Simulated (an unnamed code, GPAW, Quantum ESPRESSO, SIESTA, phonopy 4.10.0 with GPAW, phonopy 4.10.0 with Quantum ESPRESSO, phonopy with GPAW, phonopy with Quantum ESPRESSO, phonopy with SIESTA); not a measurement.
## Ag (Silver): bases and programs for finite displacements

Wanted: supercells of Ag (Silver) of one size, with several sources of forces.

Program: Quantum ESPRESSO 7.5. Level of theory: DFT LDA, plane waves, GBRV ultrasoft pseudopotentials (first level). Results are calculated unless marked as measured.

## (1) Set-up

Symmetry: Fm-3m, No. 225, cubic system. Conventional cell: a = 4.085 Å, b = 4.085 Å, c = 4.085 Å, α = 90.00°, β = 90.00°, γ = 90.00°. Nearest to Ag lie 12 Ag at 2.89 Å.

## (2) A probe with smearing

A cheap run with smearing and empty bands tells whether the crystal has a gap, which sets the smearing width and the k meshes later on.

This step: DFT LDA, scalar-relativistic, plane waves, PAW; PAW set soft_1 (unnamed code).

File input.yaml:

```yaml
crystal:
  lattice:
    - [0.0, 2.04275, 2.04275]
    - [2.04275, 0.0, 2.04275]
    - [2.04275, 2.04275, 0.0]
  atoms:
    - { symbol: Ag, position: [0.0, 0.0, 0.0] }
kpoints:
  mp_grid: { grid: [8, 8, 8] }
hamiltonian:
  xc: lda
  pseudopotentials: { kind: paw, paw: { folder: soft_1 }, xc_functional: pbe }
scf:
  occupations: { method: gaussian, width: 0.1 }
output:
  forces: true
  stress: true
  eigenvalues: true
```

On the command line:

```
$ dft run input.yaml --threads 4 --pin off --max-ram 9216MiB --backend cpu --events-out ev --progress --plain --runs-dir out
```

Numbers of over 12 decimals in the logs are rounded to 6 here.

The program printed:

```text
Engine: dft, x86_64-unknown-linux-gnu
Pseudopotentials: kind: paw
Pseudopotential: Ag, paw, valence charge 19, recommended cutoff 420 eV (normal), soft_1/Ag.paw
Functional definition: SPW92
  exchange = slater_x
  correlation = pw_c
Crystal: 1 atoms, lattice volume = 17.048 Å³
Basis set: ecut = 420 eV, 331 PW (Γ)
Bands: 14, of which v1, the nominal top of the filled ones, is band 10 counted from 1 (9 counted from 0)
Symmetry: 48 space group operations
Space group: Fm-3m (ITA 225), of the structure as read, at distance tolerance 2.6e-5 Å
k-points: 29 of 512
Non-local potential: Ag, projectors of the file, l = 0: 3, l = 1: 2, l = 2: 2, l = 3: 1
PAW form: soft (Blöchl's): semilocal exchange-correlation on the pseudo side does not see the compensation charge
PAW frozen core: Ag, regenerated for the run's functional, and the local potential with it (the file was generated under x = pbe(κ = 0.804, μ = 0.219515), c = pbe(β = 0.066725))
[...]
E_aug_tail   = 0.000357  (compensation charges beyond the density's cutoff)
  E_ewald      = -2916.822938
  E_core_change = 0.724808  (= ΣΔE_core)
  E_smearing   = -0.003035  (= −TS)
  E_closure    = 0.000000  (closes the sum)
  Σ components = -7458.144877   (vs F -7458.144877, Δ=0.00e0)
--- Forces (eV/Å), atoms counted from 1 ---
  atom   1  Ag     0.00000000     0.00000000    -0.00000000
  max |Σ_I F_I| component: 2.88e-32 eV/Å
--- Stress (GPa, compression-positive) ---
       -6.674761       0.000000       0.000000
        0.000000      -6.674761       0.000000
        0.000000       0.000000      -6.674761
  P = ⅓ Tr σ = -6.6748 GPa (-66.748 kbar)
--- Band table (eV; the first three rows and the last of 29) ---
  k-point 0: bands = [... 6 lower, 12.0867, 12.0867, 13.1455, 13.1455, 32.7395, 36.2132, 36.2132, 36.2132]
  k-point 1: bands = [... 6 lower, 12.2069, 12.2069, 13.1105, 13.1105, 32.2889, 33.8466, 36.3932, 36.3933]
  k-point 2: bands = [... 6 lower, 12.2922, 12.2922, 13.2707, 13.2707, 27.9104, 33.3527, 36.2831, 36.2831]
  k-point 28: bands = [... 6 lower, 11.8041, 13.1490, 14.1638, 22.7353, 22.7353, 23.6622, 25.0497, 39.3077]
[key lines of the parts left out:]
SCF converged after 6 iterations
Free energy (F): -7458.144877 eV
Fermi energy:    16.625524 eV
```

Elapsed: 1.5 s, on 4 threads of Intel Xeon at 2.50GHz (Skylake/Cascade Lake), shared host; peak memory 0.26 GiB.

Numbers from this step:

| Item | Value |
| --- | --- |
| pressure | -6.675 GPa |
| volume per atom | 17.05 Å³ |
| gap on the k-mesh | 0 eV |

No gap opens on this mesh, so smearing is kept; the start stands at -6.7 GPa.

## (3) Relaxing the cell, Quantum ESPRESSO LDA

A level has its own equilibrium cell, which is sought here; levels that aren't relaxed below take the first one's cell. Plane waves with GBRV ultrasoft potentials: the basis doesn't move with the atoms and converges with the cutoff.

This step: DFT LDA, plane waves, GBRV ultrasoft pseudopotentials (Quantum ESPRESSO 7.5).

File relax.py:

```python
import os
import numpy as np
from ase.io import read, write
from ase.calculators.espresso import Espresso, EspressoProfile
from ase.constraints import FixSymmetry
from ase.optimize import BFGS
from ase.filters import FrechetCellFilter

def calculator(label):
    return Espresso(profile=EspressoProfile(command='mpirun -n 4 pw.x -nk 4', pseudo_dir=os.path.abspath('pseudo')), directory=label,
                    pseudopotentials={'Ag': 'Ag.upf'}, kpts=(18, 18, 18),
                    input_data=dict(ecutwfc=54.0, ecutrho=324.0, occupations='smearing', smearing='fd', degauss=0.00735, conv_thr=1e-10,
                                    mixing_beta=0.7, electron_maxstep=200, tprnfor=True, tstress=True))

atoms = read('POSCAR')
atoms.set_constraint(FixSymmetry(atoms, symprec=1e-3))
atoms.calc = calculator('relax')
opt = BFGS(FrechetCellFilter(atoms), trajectory='relax.traj')
if not opt.run(fmax=0.002, steps=80):
    raise RuntimeError('relaxation not converged')
print('cell', atoms.cell.cellpar().round(4), 'volume per atom', round(atoms.get_volume() / len(atoms), 4))
```

File POSCAR:

```
Ag
 1.0000000000000000
     0.0000000000000000    2.0427499999999998    2.0427499999999998
     2.0427499999999998    0.0000000000000000    2.0427499999999998
     2.0427499999999998    2.0427499999999998    0.0000000000000000
 Ag 
   1
Direct
  0.0000000000000000  0.0000000000000000 -0.0000000000000000
```

On the command line:

```
$ python relax.py
```

The program printed:

```text
[clock times left out]
Step          Energy          fmax
BFGS:    0    -4023.332385        0.769008
BFGS:    1    -4023.350539        0.375347
BFGS:    2    -4023.355005        0.048639
BFGS:    3    -4023.355171        0.002224
BFGS:    4    -4023.355171        0.000088
cell [ 2.8308  2.8308  2.8308 60.     60.     60.    ] volume per atom 16.0403
```

The steps of the relaxation:

```
step  energy less that of the first step (eV)  volume (Å³)
   1                                   0.0000        17.05
   2                                  -0.0182        16.50
   3                                  -0.0226        15.99
   4                                  -0.0228        16.04
   5                                  -0.0228        16.04
```

```
conventional cell, symmetrised  before  after  change
                         a (Å)   4.085  4.003  -2.0 %
                         b (Å)   4.085  4.003  -2.0 %
                         c (Å)   4.085  4.003  -2.0 %
              volume (Å³/atom)   17.05  16.04  -5.9 %
```

Final coordinates:

```
Ag
1.0
     0.00000    2.00168    2.00168
     2.00168    0.00000    2.00168
     2.00168    2.00168    0.00000
Ag
1
Direct
  0.00000 0.00000 0.00000
```

Numbers from this step:

- volume per atom: 16.04 Å³

The cutoff is raised for this step, since the stress converges more slowly than the forces and a low one would shrink the cell.

## (4) Forces on displaced supercells, Quantum ESPRESSO LDA (own cell)

Moving one atom of a 2×2×2 supercell by 0.02 Å and reading all forces gives a row of force constants; symmetry keeps the number of cells small.

File forces.py:

```python
import os
import numpy as np
from ase.io import read, write
from ase.calculators.espresso import Espresso, EspressoProfile
from glob import glob

def calculator(label):
    return Espresso(profile=EspressoProfile(command='mpirun -n 4 pw.x -nk 4', pseudo_dir=os.path.abspath('pseudo')), directory=label,
                    pseudopotentials={'Ag': 'Ag.upf'}, kpts=(8, 8, 8),
                    input_data=dict(ecutwfc=40.0, ecutrho=240.0, occupations='smearing', smearing='fd', degauss=0.00735, conv_thr=1e-10,
                                    mixing_beta=0.7, electron_maxstep=200, tprnfor=True, tstress=False))

forces = []
for name in sorted(glob('POSCAR-*')):
    atoms = read(name, format='vasp')
    atoms.calc = calculator(name.replace('POSCAR', 'disp'))
    forces.append(atoms.get_forces())
    print(name, 'energy', round(atoms.get_potential_energy(), 6), 'eV  largest force', round(float(abs(forces[-1]).max()), 5), 'eV/A', flush=True)
np.save('forces.npy', np.array(forces))
```

File POSCAR:

```
Ag
 1.0000000000000000
     0.0000000000000000    2.0016772000000005    2.0016772000000005
     2.0016772000000005    0.0000000000000000    2.0016772000000009
     2.0016772000000005    2.0016772000000005    0.0000000000000000
 Ag 
   1
Direct
  0.0000000000000000  0.0000000000000000  0.0000000000000000
```

File displace.py:

```python
import phonopy
from phonopy.interface.calculator import read_crystal_structure, write_supercells_with_displacements

cell, info = read_crystal_structure('POSCAR', interface_mode='vasp')
ph = phonopy.Phonopy(cell, supercell_matrix=[2, 2, 2], primitive_matrix='P')
ph.generate_displacements(distance=0.02)
write_supercells_with_displacements('vasp', ph.supercell, ph.supercells_with_displacements)
ph.save('phonopy_disp.yaml')
print(len(ph.supercells_with_displacements), 'displaced supercells of', len(ph.supercell), 'atoms')
```

On the command line:

```
$ python displace.py
$ python forces.py
```

The program printed:

```text
POSCAR-001 energy -32186.489461 eV  largest force 0.09231 eV/A
```

The largest force component is 0.092 eV/Å. The forces are taken at 40 Ry, well under the cutoff of the relaxation, so they carry a larger basis error.

## (5) Force constants by phonopy, Quantum ESPRESSO LDA (own cell)

Forces over shifts give the constants, symmetry fills in the rest, and the drift of the forces is removed so that the acoustic modes vanish at Γ. Only wavevectors that fit the supercell are exact.

File phonons.py:

```python
import numpy as np
import phonopy

ph = phonopy.load('phonopy_disp.yaml', produce_fc=False, is_nac=False)
f = np.load('forces.npy')
ph.forces = f - f.mean(axis=1, keepdims=True)
ph.produce_force_constants()
ph.symmetrize_force_constants()
ph.run_mesh([2, 2, 2], is_gamma_center=True)
for q, w, x in zip(ph.mesh.qpoints, ph.mesh.weights, ph.mesh.frequencies):
    print('q', np.round(q, 4), 'weight', w, 'THz', np.round(x, 3))
ph.run_mesh([15, 15, 15], is_gamma_center=True)
ph.run_thermal_properties(temperatures=[100, 300], cutoff_frequency=0.05)
for t, F, S, C in zip(*ph.thermal_properties.thermal_properties):
    print(f'T {t:.0f} K  F {F:.3f} kJ/mol  S {S:.3f} J/K/mol  Cv {C:.3f} J/K/mol')
```

On the command line:

```
$ python phonons.py
```

The program printed:

```text
q [0. 0. 0.] weight 1 THz [-0.  0.  0.]
q [-0.5  0.   0. ] weight 4 THz [2.468 2.468 5.705]
q [-0.5 -0.5  0. ] weight 3 THz [3.685 3.685 5.614]
T 100 K  F 1.614 kJ/mol  S 15.403 J/K/mol  Cv 19.173 J/K/mol
T 300 K  F -4.284 kJ/mol  S 39.997 J/K/mol  Cv 24.169 J/K/mol
```

Numbers from this step:

```
share of modes beyond 3i cm⁻¹ on the dense interpolated mesh       : 0
lowest frequency on the path                                       : 0 cm⁻¹
lowest mode on the q mesh (acoustic ones at the zone centre apart) : 82.31 cm⁻¹
```

Frequencies (cm⁻¹) at each irreducible wavevector; negative means imaginary. Frequencies by wavevector:

```
q (fractions)  star  mode 1  mode 2  mode 3
        0 0 0     1       0       0       0
     -0.5 0 0     4   82.31   82.31   190.3
  -0.5 -0.5 0     3   122.9   122.9   187.3
```

Phonopy, no LO-TO term. Phonon branches along the path, in cm⁻¹:

```
    point  branch 1  branch 2  branch 3
        Γ         0         0         0
  halfway        87        87       133
        X       123       123       187
  halfway       120       132       183
        U       112       149       172
jump to K       112       149       172
  halfway        63       100       144
        Γ         0         0         0
  halfway        58        58       135
        L        82        82       190
  halfway        99       126       178
        W       123       159       159
  halfway       123       134       179
        X       123       123       187
```

The phonon branches as a text plot (rows in cm⁻¹):

```
    186 |           ****                        *****          **
    178 |          *    *                      *     **      **
    170 |         *      *                             *    *
    163 |        *        *****               *         ****
    155 |                 ***  *             *           * *
    147 |       *        *      *                      **   *
    139 |               *    *                               *
    131 |      *       *      *  *          *                 *
    123 |           ****                              *   *******
    115 |     *   **    **     *           *         *  **
    107 |        *        **      *                    *
     99 |       *           *   *         *         * *
     91 |    * *             *                     * *
     83 |                     *  * *            *****
     75 |   * *                *         *     *
     67 |                         *          **
     59 |    *                  *   *       *
     52 |  *                     * *    *  *
     44 |   *                     *       *
     36 |  *                        *
     28 | *                        * **  *
     20 | *                         *** *
     12 |                            **
      4 |*                             *
         Γ           X  U|K            Γ         L        W     X
```

The lowest mode on the 2×2×2 mesh, acoustic ones at Γ apart, lies at 82 cm⁻¹.

## (6) Relaxing the cell, GPAW LDA

A level has its own equilibrium cell, which is sought here; levels that aren't relaxed below take the first one's cell. Plane waves don't move with the atoms and converge with the cutoff; the PAW setups add fixed atomic parts.

This step: DFT LDA, scalar-relativistic, plane waves, GPAW PAW setups (GPAW 26.7.0).

File relax.py:

```python
import os
import numpy as np
from ase.io import read, write
from gpaw import GPAW, PW, FermiDirac
from ase.constraints import FixSymmetry
from ase.optimize import BFGS
from ase.filters import FrechetCellFilter

def calculator(label):
    return GPAW(mode=PW(650), xc='LDA', kpts={'size': (18, 18, 18), 'gamma': True}, occupations=FermiDirac(0.1),
                convergence={'forces': 1e-4, 'density': 1e-7}, maxiter=200, txt=label + '.txt')

atoms = read('POSCAR')
atoms.set_constraint(FixSymmetry(atoms, symprec=1e-3))
atoms.calc = calculator('relax')
opt = BFGS(FrechetCellFilter(atoms), trajectory='relax.traj')
if not opt.run(fmax=0.002, steps=80):
    raise RuntimeError('relaxation not converged')
print('cell', atoms.cell.cellpar().round(4), 'volume per atom', round(atoms.get_volume() / len(atoms), 4))
```

POSCAR is that of step 4.

On the command line:

```
$ mpirun -n 4 gpaw python relax.py
```

The program printed:

```text
[clock times left out]
Step          Energy          fmax
BFGS:    0       -3.946639        0.013751
BFGS:    1       -3.946642        0.005593
BFGS:    2       -3.946643        0.000012
cell [ 2.8299  2.8299  2.8299 60.     60.     60.    ] volume per atom 16.0244
cell [ 2.8299  2.8299  2.8299 60.     60.     60.    ] volume per atom 16.0244
cell [ 2.8299  2.8299  2.8299 60.     60.     60.    ] volume per atom 16.0244
cell [ 2.8299  2.8299  2.8299 60.     60.     60.    ] volume per atom 16.0244
```

Little changed from the start: no atom moved by 0.005 Å and no cell edge by 0.1 %.

Worked out from the results:

```
volume per atom : 16.02 Å³
```

Its volume is 0.1 % below that of the first level. The cutoff is raised for this step, since the stress converges more slowly than the forces and a low one would shrink the cell.

## (7) Forces on displaced supercells, GPAW LDA (own cell)

File forces.py:

```python
import os
import numpy as np
from ase.io import read, write
from gpaw import GPAW, PW, FermiDirac
from glob import glob
from ase.parallel import parprint, world

def calculator(label):
    return GPAW(mode=PW(600), xc='LDA', kpts={'size': (8, 8, 8), 'gamma': True}, occupations=FermiDirac(0.1),
                convergence={'forces': 1e-4, 'density': 1e-7}, maxiter=200, txt=label + '.txt')

forces = []
for name in sorted(glob('POSCAR-*')):
    atoms = read(name, format='vasp')
    atoms.calc = calculator(name.replace('POSCAR', 'disp'))
    forces.append(atoms.get_forces())
    parprint(name, 'energy', round(atoms.get_potential_energy(), 6), 'eV  largest force', round(float(abs(forces[-1]).max()), 5), 'eV/A', flush=True)
if world.rank == 0:
    np.save('forces.npy', np.array(forces))
```

File POSCAR:

```
Ag
 1.0000000000000000
     0.0000000000000000    2.0010144999999984    2.0010144999999988
     2.0010145000000006    0.0000000000000000    2.0010144999999997
     2.0010145000000006    2.0010144999999993    0.0000000000000000
 Ag 
   1
Direct
  0.0000000000000000  0.0000000000000000  0.0000000000000000
```

displace.py is that of step 4.

On the command line:

```
$ python displace.py
$ mpirun -n 4 gpaw python forces.py
```

The program printed:

```text
POSCAR-001 energy -31.533517 eV  largest force 0.09067 eV/A
```

Numbers from this step:

* net force left over, by displaced cell: 0 eV/Å

The largest force component is 0.091 eV/Å.

## (8) From forces to phonons, GPAW LDA (own cell)

phonons.py is that of step 5.

On the command line:

```
$ python phonons.py
```

The program printed:

```text
q [0. 0. 0.] weight 1 THz [-0. -0.  0.]
q [-0.5  0.   0. ] weight 4 THz [2.446 2.446 5.659]
q [-0.5 -0.5  0. ] weight 3 THz [3.646 3.646 5.565]
T 100 K  F 1.585 kJ/mol  S 15.579 J/K/mol  Cv 19.257 J/K/mol
T 300 K  F -4.354 kJ/mol  S 40.217 J/K/mol  Cv 24.182 J/K/mol
```

Numbers from this step:

```
lowest mode on the q mesh (acoustic ones at the zone centre apart) : 81.6 cm⁻¹
```

Frequencies (cm⁻¹) at each irreducible wavevector; negative means imaginary. Frequencies by wavevector:

```
q (fractions)  star  mode 1  mode 2  mode 3
        0 0 0     1       0       0       0
     -0.5 0 0     4    81.6    81.6   188.8
  -0.5 -0.5 0     3   121.6   121.6   185.6
```

Phonopy, no LO-TO term. Phonon branches along the path, in cm⁻¹:

```
    point  branch 1  branch 2  branch 3
        Γ         0         0         0
  halfway        87        87       132
        X       122       122       186
  halfway       119       130       182
        U       110       148       170
jump to K       110       148       170
  halfway        62        99       143
        Γ         0         0         0
  halfway        58        58       134
        L        82        82       189
  halfway        98       125       177
        W       122       157       157
  halfway       122       133       178
        X       122       122       186
```

The phonon branches as a text plot (rows in cm⁻¹):

```
    185 |           ****                        *****          **
    177 |          *    *                      *     **      **
    169 |         *      *                             *    *
    161 |        *        *****               *         ** *
    153 |                 ***  *             *           ***
    146 |       *        *      *                      **   *
    138 |               *    *                               *
    130 |      *       *      *  *          *                 *
    122 |           ****                              *   *******
    114 |     *   **    **     *           *         *  **
    106 |        *        **      *                    *
     98 |       *           *   *                   * *
     90 |    * *             *            *        * *
     83 |                     *  * *            *****
     75 |   * *                *         *     *
     67 |                         *          **
     59 |    *                  *   *       *
     51 |  *                     * *    *  *
     43 |   *                     *       *
     35 |  *                        *
     28 | *                        * **  *
     20 | *                         *** *
     12 |                            **
      4 |*                             *
         Γ           X  U|K            Γ         L        W     X
```

The highest mode goes from 190.3 cm⁻¹ in the first level to 188.8 cm⁻¹, in a cell 0.1 % smaller.

(Part 1 of 2 ends here.)

[Host names and launcher messages were left out of these logs when they were recorded.]

[Logs are printed without paths, hosts, clocks, repeated set-up lines and the standing remarks that a program may print on its own settings, such as how far it seeks lower states.]

[Hosts, paths, dates, database ids (printed as entryN), source tags and the programs' standing remarks are cut or masked in the printed files.]
